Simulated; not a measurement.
# The substitutional impurity Sn_O in LaOF (R-3m) at charge −1

Wanted: the geometry of Sn_O at charge −1 in LaOF (R-3m), and the states that it brings. We take a cell of 36 host atoms with 1 O taken out and 1 Sn put in.

Program: an electronic-structure code. Level of theory: plane-wave PAW DFT, LDA; relaxation and single points of a defect supercell at fixed charge in a uniform background. Results are calculated unless marked as measured.

## 1. Starting point

The cell holds 36 atoms: 12 La, 11 O, 12 F and 1 Sn. Cell: a = 7.954 Å, b = 11.931 Å, c = 6.997 Å, α = 73.5°, β = 73.5°, γ = 60.0°. It derives from LaOF (space group R-3m). Nearest the centre at fractional (0.689, 0.459, 0.868): Sn27 at 0.00 Å, La25 at 2.37 Å, La26 at 2.38 Å, La8 at 2.38 Å, La20 at 2.38 Å, F35 at 2.85 Å, F11 at 2.85 Å, F29 at 2.85 Å. The cell carries charge −1.

The host's dielectric constants go in as inputs: (3.81, 3.81, 3.51) for the electrons alone, (13.95, 13.95, 12.34) with the ions, computed on the host (DFPT, LDA).

The cell's shortest repeat is 7.0 Å.

Spin is on, and the cell's moment is fixed at 1 μB.

## 2. Relaxing the atoms, LDA

Each atom starts 0.08 Å or so off its site in a random direction. Forces are taken at the zone centre alone. The cell holds 1 electron more than the neutral one, with a uniform background that keeps it neutral on the whole. The electron count is odd, so at least one spin is unpaired; this run locks the moment at 1 μB.

The input, qm1_M1.relax/input.yaml:

```yaml
crystal:
  lattice:
    - [-3.97690847, 6.88820753, 0.0]
    - [-11.93072542, 0.0, 0.0]
    - [-1.98845424, 1.14803459, 6.60923433]
  atoms:
    - { symbol: La, position: [0.12882996, 0.08588664, 0.22702023] }
    - { symbol: La, position: [0.37117004, 0.24744669, 0.77297977] }
    - { symbol: O, position: [0.18861673, 0.12574449, 0.86829963] }
    - { symbol: O, position: [0.31138327, 0.20758885, 0.13170037] }
    - { symbol: F, position: [0.06463813, 0.04309209, 0.61217121] }
    - { symbol: F, position: [0.43536187, 0.29024125, 0.38782879] }
    - { symbol: La, position: [0.12882996, 0.41921997, 0.22702023] }
    - { symbol: La, position: [0.37117004, 0.58078003, 0.77297977] }
    - { symbol: O, position: [0.18861673, 0.45907782, 0.86829963] }
    - { symbol: O, position: [0.31138327, 0.54092218, 0.13170037] }
    - { symbol: F, position: [0.06463813, 0.37642542, 0.61217121] }
    - { symbol: F, position: [0.43536187, 0.62357458, 0.38782879] }
    - { symbol: La, position: [0.12882996, 0.75255331, 0.22702023] }
    - { symbol: La, position: [0.37117004, 0.91411336, 0.77297977] }
    - { symbol: O, position: [0.18861673, 0.79241115, 0.86829963] }
    - { symbol: O, position: [0.31138327, 0.87425551, 0.13170037] }
    - { symbol: F, position: [0.06463813, 0.70975875, 0.61217121] }
    - { symbol: F, position: [0.43536187, 0.95690791, 0.38782879] }
    - { symbol: La, position: [0.62882996, 0.08588664, 0.22702023] }
    - { symbol: La, position: [0.87117004, 0.24744669, 0.77297977] }
    - { symbol: O, position: [0.68861673, 0.12574449, 0.86829963] }
    - { symbol: O, position: [0.81138327, 0.20758885, 0.13170037] }
    - { symbol: F, position: [0.56463813, 0.04309209, 0.61217121] }
    - { symbol: F, position: [0.93536187, 0.29024125, 0.38782879] }
    - { symbol: La, position: [0.62882996, 0.41921997, 0.22702023] }
    - { symbol: La, position: [0.87117004, 0.58078003, 0.77297977] }
    - { symbol: Sn, position: [0.68861673, 0.45907782, 0.86829963] }
    - { symbol: O, position: [0.81138327, 0.54092218, 0.13170037] }
    - { symbol: F, position: [0.56463813, 0.37642542, 0.61217121] }
    - { symbol: F, position: [0.93536187, 0.62357458, 0.38782879] }
    - { symbol: La, position: [0.62882996, 0.75255331, 0.22702023] }
    - { symbol: La, position: [0.87117004, 0.91411336, 0.77297977] }
    - { symbol: O, position: [0.68861673, 0.79241115, 0.86829963] }
    - { symbol: O, position: [0.81138327, 0.87425551, 0.13170037] }
    - { symbol: F, position: [0.56463813, 0.70975875, 0.61217121] }
    - { symbol: F, position: [0.93536187, 0.95690791, 0.38782879] }
  host:
    repeats: [2, 3, 1]
    atoms:
      - { symbol: La, position: [0.25765992, 0.25765992, 0.22702023] }
      - { symbol: La, position: [0.74234008, 0.74234008, 0.77297977] }
      - { symbol: O, position: [0.37723346, 0.37723346, 0.86829963] }
      - { symbol: O, position: [0.62276654, 0.62276654, 0.13170037] }
      - { symbol: F, position: [0.12927626, 0.12927626, 0.61217121] }
      - { symbol: F, position: [0.87072374, 0.87072374, 0.38782879] }
total_charge: -1
basis:
  ecutwfc: 420
  xc_grid: 2
hamiltonian:
  xc: lda
kpoints:
  mp_grid: { grid: [1, 1, 1] }
magnetization:
  spin_polarized: true
  initial_magnetization: 1
  spin_locking: { lock_magnetization: hard }
scf:
  occupations: { method: fixed }
  max_iter: 80
output:
  forces: true
  charged_corrections:
    epsilon: [3.81, 3.81, 3.51]
    static_epsilon: [13.95, 13.95, 12.34]
    defect_position: [0.688649, 0.459099, 0.868105]
relax:
  f_tol: 0.02
  max_steps: 80
  random_displacement: { amplitude: 0.08, seed: 5091 }
checkpoint:
  write: "../qm1_M1.relax.run"
  compress: false
  write_wavefunctions: true
  write_every: 100000
```

Launch:

```bash
$ dft run input.yaml --threads 2 --pin off --max-ram 3768MiB --backend cpu --events-out ev --progress --plain --runs-dir out
```

Numbers of over 12 decimals in the logs are rounded to 6 here.

The log of the run:

```text
[... repeated set-up lines and file paths are left out, and long positions are rounded to six places ...]
Engine: dft, aarch64-unknown-linux-gnu
Pseudopotentials: kind: paw
Pseudopotential: La, paw, valence charge 11, recommended cutoff 420 eV (normal), La.paw
Pseudopotential: O, paw, valence charge 6, recommended cutoff 420 eV (normal), O.paw
Pseudopotential: F, paw, valence charge 7, recommended cutoff 420 eV (normal), F.paw
Pseudopotential: Sn, paw, valence charge 14, recommended cutoff 420 eV (normal), Sn.paw
Functional definition: SPW92
  exchange = slater_x
  correlation = pw_c
Crystal: 36 atoms, lattice volume = 543.156 Å³
Basis set: ecut = 420 eV, 10611 PW (Γ), exchange–correlation on 108×160×96 points (8 copies of the dense FFT grid, shifted against one another)
Bands: 185, of which v1, the nominal top of the filled ones, is band 149 counted from 1 (148 counted from 0)
Symmetry: 1 space group operations
k-points: 1
Non-local potential: La, projectors of the file, l = 0: 3, l = 1: 2, l = 2: 2, l = 3: 3
Non-local potential: O, projectors of the file, l = 0: 2, l = 1: 2, l = 2: 1
Non-local potential: F, projectors of the file, l = 0: 2, l = 1: 2, l = 2: 1
Non-local potential: Sn, projectors of the file, l = 0: 2, l = 1: 2, l = 2: 2, l = 3: 2
PAW form: soft (Blöchl's): semilocal exchange-correlation on the pseudo side does not see the compensation charge
PAW frozen core: La, regenerated for the run's functional, and the local potential with it (the file was generated under x = pbe(κ = 0.804, μ = 0.219515), c = pbe(β = 0.066725))
PAW frozen core: O, regenerated for the run's functional, and the local potential with it (the file was generated under x = pbe(κ = 0.804, μ = 0.219515), c = pbe(β = 0.066725))
PAW frozen core: F, regenerated for the run's functional, and the local potential with it (the file was generated under x = pbe(κ = 0.804, μ = 0.219515), c = pbe(β = 0.066725))
PAW frozen core: Sn, regenerated for the run's functional, and the local potential with it (the file was generated under x = pbe(κ = 0.804, μ = 0.219515), c = pbe(β = 0.066725))
PAW one-centre angular grid: La, 590 points (default); XC on 64 Gauss nodes
PAW one-centre angular grid: O, 110 points (default); XC on 64 Gauss nodes
PAW one-centre angular grid: F, 110 points (default); XC on 64 Gauss nodes
PAW one-centre angular grid: Sn, 590 points (default); XC on 64 Gauss nodes
Initial density: superposition of atomic densities (chi_scale 0.1, normalization cell, long waves kept (reshape's long-wave potential 0.64 eV rms))
Starting moments: Σ|m| = 1 μB on 36 of 36 sites
Initial wavefunctions: pseudopotential atomic-orbital guess
Functional: x = slater, c = lda
SCF iter   1: F=—  HF=-94676.693031 eV  |F-HF|=—  |Δ(HF+E_count)|=         —  Δρ=4.18e-1 (↑4.18e-1 ↓4.14e-1)  dr2=7.59e3  dr2_m=6.13e-2  M=1.000 μB ∫|m|=1.032 μB  β_m=0.30  ethr=3.10e-3  ⟨swp⟩=5.0  Hψ=1468  notcnv=0  defer=60
preconditioner: auto → Resta (q_TF=auto, 2.467 Å⁻¹)  ε∞=6.9  [insulator: Δε(μ)=0.014 eV  Ē_g=10.661 eV  n_scr=134 (ndim 8)  ℏωp=25.8 eV  f_vac=0.000  ε∞_Penn≈6.9]
spin=Collinear: Resta preconditioning applied to the charge; magnetization (m = ρ↑ − ρ↓) channel mixes plain (no charge-response kernel on spin).
SCF iter   2: F=—  HF=-94652.567370 eV  |F-HF|=—  |Δ(HF+E_count)|=    2.41e1  Δρ=1.66e-1 (↑1.66e-1 ↓1.54e-1)  dr2=8.16e2  dr2_m=8.88e-1  M=1.000 μB ∫|m|=1.090 μB  β_m=0.27  ethr=3.10e-3  ⟨swp⟩=17.5  Hψ=3242  notcnv=0  defer=73
SCF iter   3: F=—  HF=-94562.883733 eV  |F-HF|=—  |Δ(HF+E_count)|=    8.97e1  Δρ=9.80e-2 (↑9.80e-2 ↓9.49e-2)  dr2=2.75e2  dr2_m=1.93e-1  M=1.000 μB ∫|m|=1.079 μB  β_m=0.28  ethr=3.10e-3  ⟨swp⟩=16.5  Hψ=2714  notcnv=0  defer=69
SCF iter   4: F=—  HF=-94525.981081 eV  |F-HF|=—  |Δ(HF+E_count)|=    3.69e1  Δρ=6.77e-2 (↑6.77e-2 ↓6.70e-2)  dr2=1.10e2  dr2_m=6.67e-2  M=1.000 μB ∫|m|=1.026 μB  β_m=0.56  ethr=3.10e-3  ⟨swp⟩=14.0  Hψ=1844  notcnv=0  defer=70
SCF iter   5: F=—  HF=-94493.871604 eV  |F-HF|=—  |Δ(HF+E_count)|=    3.21e1  Δρ=9.28e-2 (↑9.28e-2 ↓7.02e-2)  dr2=3.09e2  dr2_m=9.32e-1  M=1.000 μB ∫|m|=1.086 μB  β_m=0.22  ethr=3.10e-3  ⟨swp⟩=6.5  Hψ=971  notcnv=0  defer=68  recentre
SCF iter   6: F=—  HF=-94491.005537 eV  |F-HF|=—  |Δ(HF+E_count)|=    2.87e0  Δρ=3.71e-2 (↑3.71e-2 ↓3.63e-2)  dr2=3.82e1  dr2_m=3.38e-2  M=1.000 μB ∫|m|=1.033 μB  β_m=0.35  ethr=3.10e-3  ⟨swp⟩=9.5  Hψ=1328  notcnv=0  defer=69
SCF iter   7: F=—  HF=-94483.195793 eV  |F-HF|=—  |Δ(HF+E_count)|=    7.81e0  Δρ=1.07e-1 (↑1.07e-1 ↓7.59e-2)  dr2=3.41e2  dr2_m=1.38e0  M=1.000 μB ∫|m|=1.169 μB  β_m=0.57  ethr=3.10e-3  ⟨swp⟩=4.5  Hψ=1429  notcnv=0  defer=69  recentre
SCF iter   8: F=—  HF=-94476.981481 eV  |F-HF|=—  |Δ(HF+E_count)|=    6.21e0  Δρ=2.14e-2 (↑2.14e-2 ↓1.93e-2)  dr2=1.51e1  dr2_m=3.15e-2  M=1.000 μB ∫|m|=1.168 μB  β_m=0.76  ethr=3.10e-3  ⟨swp⟩=3.5  Hψ=438  notcnv=0  defer=62
SCF iter   9: F=—  HF=-94475.371868 eV  |F-HF|=—  |Δ(HF+E_count)|=    1.61e0  Δρ=1.30e-2 (↑1.30e-2 ↓9.39e-3)  dr2=4.14e0  dr2_m=4.71e-2  M=1.000 μB ∫|m|=1.048 μB  β_m=0.71  ethr=3.10e-3  ⟨swp⟩=3.5  Hψ=689  notcnv=0  defer=67
SCF iter  10: F=—  HF=-94474.692551 eV  |F-HF|=—  |Δ(HF+E_count)|=   6.79e-1  Δρ=9.60e-3 (↑9.60e-3 ↓6.35e-3)  dr2=2.22e0  dr2_m=2.27e-2  M=1.000 μB ∫|m|=1.035 μB  β_m=0.68  ethr=1.39e-3  ⟨swp⟩=5.5  Hψ=716  notcnv=0  defer=68
SCF iter  11: F=—  HF=-94474.391008 eV  |F-HF|=—  |Δ(HF+E_count)|=   3.02e-1  Δρ=7.73e-3 (↑7.73e-3 ↓5.11e-3)  dr2=1.60e0  dr2_m=1.15e-2  M=1.000 μB ∫|m|=1.033 μB  β_m=0.73  ethr=7.49e-4  ⟨swp⟩=2.5  Hψ=413  notcnv=0  defer=67
SCF iter  12: F=—  HF=-94474.246772 eV  |F-HF|=—  |Δ(HF+E_count)|=   1.44e-1  Δρ=6.90e-3 (↑6.90e-3 ↓4.75e-3)  dr2=1.32e0  dr2_m=6.67e-3  M=1.000 μB ∫|m|=1.031 μB  β_m=0.67  ethr=5.40e-4  ⟨swp⟩=3.5  Hψ=332  notcnv=0  defer=69
SCF iter  13: F=—  HF=-94473.904564 eV  |F-HF|=—  |Δ(HF+E_count)|=   3.42e-1  Δρ=4.25e-3 (↑4.25e-3 ↓3.86e-3)  dr2=6.49e-1  dr2_m=8.25e-4  M=1.000 μB ∫|m|=1.029 μB  β_m=0.74  ethr=4.43e-4  ⟨swp⟩=4.0  Hψ=643  notcnv=0  defer=65
SCF iter  14: F=—  HF=-94473.902403 eV  |F-HF|=—  |Δ(HF+E_count)|=   2.16e-3  Δρ=4.70e-3 (↑4.70e-3 ↓3.25e-3)  dr2=6.09e-1  dr2_m=3.28e-3  M=1.000 μB ∫|m|=1.031 μB  β_m=0.64  ethr=2.19e-4  ⟨swp⟩=3.5  Hψ=435  notcnv=0  defer=69
SCF iter  15: F=—  HF=-94473.736839 eV  |F-HF|=—  |Δ(HF+E_count)|=   1.66e-1  Δρ=1.93e-3 (↑1.93e-3 ↓1.45e-3)  dr2=1.16e-1  dr2_m=6.05e-4  M=1.000 μB ∫|m|=1.028 μB  β_m=0.82  ethr=2.05e-4  ⟨swp⟩=12.0  Hψ=1354  notcnv=0  defer=70
[...]
SCF iter   6: F=-94481.728710 eV  HF=-94481.728710 eV  |F-HF|=5.96e-8  |Δ(HF+E_count)|=   4.75e-8  Δρ=2.28e-6 (↑2.25e-6 ↓2.28e-6)  dr2=8.85e-8  dr2_m=1.03e-10  M=1.000 μB ∫|m|=1.057 μB  ethr=3.37e-11  ⟨swp⟩=5.0  Hψ=1250  notcnv=0
SCF 24 converged in 6 iterations: F = -94481.728710 eV  dr2 = 8.85e-8
relax step  24: F+E_penalty+E_count = -94481.72871041 eV  Δ(F+E_penalty+E_count) = -9.499e-5 eV  max|allowed force component| = 1.209e-2 eV/Å  Δτ_max = 0.0074 Å  (6 SCF iters, accepted)
NSCF: frozen V_eff on 1 k-points
the band table was solved once a step of the walk had ended and its energy, with any forces and stress, was formed, with the checks that follow a solve (2097 applications of the Hamiltonian). They found nothing against the state; [...]
SCF converged after 6 iterations
Stability checked in part: among states of this total moment the steps that led to this state did not find it unstable. No probe was made; neither looks for a lower state of another moment (fixed_total_moment; see scf.lower_state_search)
Magnetization: 1.0000 μB (149.0000 up, 148.0000 down)
Absolute magnetization: 1.0653 μB (∫|ρ↑−ρ↓|, with the PAW one-centre terms)
Spin contamination: 0.0016 ħ² per cell (⟨S²⟩ above its minimum at these occupations)
Per-site moments (μB) at R_I (Å): [(0.00177503, 0.925640), (0.00175857, 0.966221), (0.00307973, 0.925640), [... 33 left out ...]
Free energy (F): -94481.728710 eV
Harris-Foulkes:  -94481.728710 eV  (|F-HF|=5.96e-8)
Internal energy: -94481.728710 eV  (E = F + TS)
E sigma→0 (E₀):  -94481.728710 eV
Fermi energy:    12.016050 (↑ 12.016050, ↓ 11.694852) eV
--- Per-component energies (eV) ---
  E_band       = -328.633073
  E_kinetic    = 6959.531875
  E_local      = -14747.563898  (includes V_loc(G=0)·N_el)
  E_nonlocal   = 2641.671845
  E_hartree    = 5682.098612
  E_xc         = -3815.527890
  E_vxc        = -4160.042433  (∫ρ·V_xc dr)
  E_paw        = -70805.535518  (= ΣΔE_a)
  E_vpaw       = -2386.472950  (= ΣTr[D̂ρ^β])
  E_aug_tail   = 0.051702  (compensation charges beyond the density's cutoff)
  E_ewald      = -20403.178089
  E_core_change = 6.722651  (= ΣΔE_core)
  E_smearing   = -0.000000  (= −TS)
  E_closure    = -0.000000  (closes the sum)
  E_deformation_potential = -20.143389  (in the stress; not in F)
  Σ components = -94481.728710   (vs F -94481.728710, Δ=0.00e0)
--- Forces (eV/Å), atoms counted from 1 ---
  atom   1  La    -0.00043106     0.00022348    -0.00007352
  atom   2  La     0.00060693    -0.00093356    -0.00191177
  atom   3  O     -0.00133205     0.00021209    -0.00010737
  atom   4  O     -0.00018154     0.00308286     0.00116590
  atom   5  F     -0.00054420     0.00129075    -0.00124140
  atom   6  F     -0.00174596     0.00025419    -0.00124620
  atom   7  La     0.00013270    -0.00847911     0.00143949
  atom   8  La    -0.00003500    -0.00203441    -0.00328590
  atom   9  O     -0.00247699     0.00472811    -0.00006204
  atom  10  O      0.00079242     0.00452496     0.00180104
  atom  11  F      0.00014752    -0.00307739     0.00059178
  atom  12  F      0.00035810    -0.00062623     0.00029968
  atom  13  La    -0.00130254     0.00135592    -0.00036070
  atom  14  La    -0.00131553     0.00074291     0.00128563
  atom  15  O      0.00289344    -0.00109789     0.00118931
  atom  16  O      0.00005341    -0.00122268    -0.00071561
  atom  17  F      0.00138929    -0.00078009    -0.00055430
  atom  18  F     -0.00023705     0.00117064    -0.00013149
  atom  19  La     0.00283858     0.00077731    -0.00063491
  atom  20  La    -0.00397449    -0.00080132    -0.00195046
  atom  21  O     -0.00094790    -0.00091243     0.00169157
  atom  22  O     -0.00329389    -0.00229629     0.00052567
  atom  23  F     -0.00049700    -0.00035718    -0.00003377
  atom  24  F     -0.00052102     0.00256588    -0.00001292
  atom  25  La     0.00700452    -0.00804125    -0.00189423
  atom  26  La     0.00981771    -0.00076558     0.01070785
  atom  27  Sn    -0.00457530     0.00867972     0.00257188
  atom  28  O     -0.01208650     0.00131301    -0.00940066
  atom  29  F      0.00215373    -0.00169359     0.00028666
  atom  30  F      0.00218204     0.00114346    -0.00016820
  atom  31  La     0.00575258     0.00452293    -0.00592251
  atom  32  La     0.00054707     0.00299299    -0.00050682
  atom  33  O     -0.00216343    -0.00294550     0.00110438
  atom  34  O      0.00043996    -0.00201454     0.00319422
  atom  35  F      0.00114362    -0.00017759     0.00278129
  atom  36  F     -0.00057300    -0.00130501    -0.00040619
  max |Σ_I F_I| component: 1.95e-5 eV/Å
--- Charged-cell corrections in eV (Makov–Payne, q = -1.000 e, ε = [13.950, 13.950, 12.340]) ---
  F (periodic)     = -94481.728710  (uncorrected; the corrections below are reported, never added to it)
  E_corr1          = +0.181423  (monopole, q²α_M/2ε̄L, of the cell on which ε is isotropic)
  F Makov-Payne    = -94481.547287  (F + E_corr1; no measured alignment; for a localised charge, not one spread in a band: unchecked)
  no potential alignment in this run, which stands beside a crystal: run the host's input off dft write-host-input, and read the two finished runs by dft place-levels (neither reads a slab, a wire or a sheet, whose cell leaves a vacuum)
--- Band table (eV) ---
  k-point 0 ↑: bands = ["-20.5626", "-20.4410", "-20.3521", "-20.3163", [... 177 left out ...] "14.6309", "14.6448", "14.6610", "14.6700"]
  k-point 0 ↓: bands = ["-20.5579", "-20.4349", "-20.3453", "-20.3153", [... 177 left out ...] "14.6366", "14.6497", "14.6659", "14.6794"]
--- Relaxed structure (24 steps of the walk, 24 accepted, 0 SCFs on fresh bases) ---
  F+E_penalty+E_count = -94481.72871041 eV   max|allowed force component| = 1.209e-2 eV/Å
  atoms:
    - { symbol: La, position: [0.125076, 0.084833, 0.246068] }
    - { symbol: La, position: [0.345278, 0.254016, 0.767283] }
    - { symbol: O, position: [0.179136, 0.117115, 0.906745] }
    - { symbol: O, position: [0.299732, 0.214552, 0.121324] }
    - { symbol: F, position: [0.067977, 0.024889, 0.618303] }
    - { symbol: F, position: [0.433972, 0.302780, 0.383176] }
    - { symbol: La, position: [0.132282, 0.410546, 0.237885] }
    - { symbol: La, position: [0.351925, 0.595454, 0.779071] }
    - { symbol: O, position: [0.196995, 0.458305, 0.872669] }
    - { symbol: O, position: [0.324280, 0.542486, 0.124279] }
    - { symbol: F, position: [0.214070, 0.199774, 0.530456] }
    - { symbol: F, position: [0.418847, 0.629904, 0.391574] }
    - { symbol: La, position: [0.125082, 0.759612, 0.228309] }
    - { symbol: La, position: [0.364873, 0.923005, 0.787084] }
    - { symbol: O, position: [0.179216, 0.798965, 0.880760] }
    - { symbol: O, position: [0.309221, 0.875003, 0.149282] }
    - { symbol: F, position: [0.063335, 0.732652, 0.604628] }
    - { symbol: F, position: [0.430098, 0.961881, 0.393175] }
    - { symbol: La, position: [0.606891, 0.094641, 0.238364] }
    - { symbol: La, position: [0.889716, 0.210227, 0.787465] }
    - { symbol: O, position: [0.667724, 0.127136, 0.875011] }
    - { symbol: O, position: [0.786577, 0.220398, 0.127584] }
    - { symbol: F, position: [0.566735, 0.041663, 0.618685] }
    - { symbol: F, position: [0.920014, 0.279659, 0.380100] }
    - { symbol: La, position: [0.625087, 0.420904, 0.250311] }
    - { symbol: La, position: [0.888066, 0.612351, 0.803671] }
    - { symbol: Sn, position: [0.800046, 0.471962, 0.624365] }
    - { symbol: O, position: [0.813284, 0.553477, 0.127599] }
    - { symbol: F, position: [0.545117, 0.369069, 0.615620] }
    - { symbol: F, position: [0.945996, 0.639692, 0.385334] }
    - { symbol: La, position: [0.623924, 0.753116, 0.255933] }
    - { symbol: La, position: [0.854156, 0.923081, 0.790831] }
    - { symbol: O, position: [0.668055, 0.810555, 0.893794] }
    - { symbol: O, position: [0.797930, 0.884631, 0.145306] }
    - { symbol: F, position: [0.534812, 0.738657, 0.625117] }
    - { symbol: F, position: [0.920191, 0.968191, 0.389371] }
```

Elapsed: 3.2 min, on 2 threads of Arm Neoverse V2, shared host; peak memory 0.92 GiB.

(Continued in part 2 of 2.)

[Logs are printed without paths, hosts, clocks, repeated set-up lines and the standing remarks that a program may print on its own settings, such as how far it seeks lower states.]

[Hosts, paths, dates, database ids (printed as entryN), source tags and the programs' standing remarks are cut or masked in the printed files.]

[A defect's name tells the site on which it was built; relaxed atoms can leave that site.]

[For some hosts the program warned that the k-mesh of the response run may be too coarse for force constants and the static dielectric constant; such warnings are not shown here.]
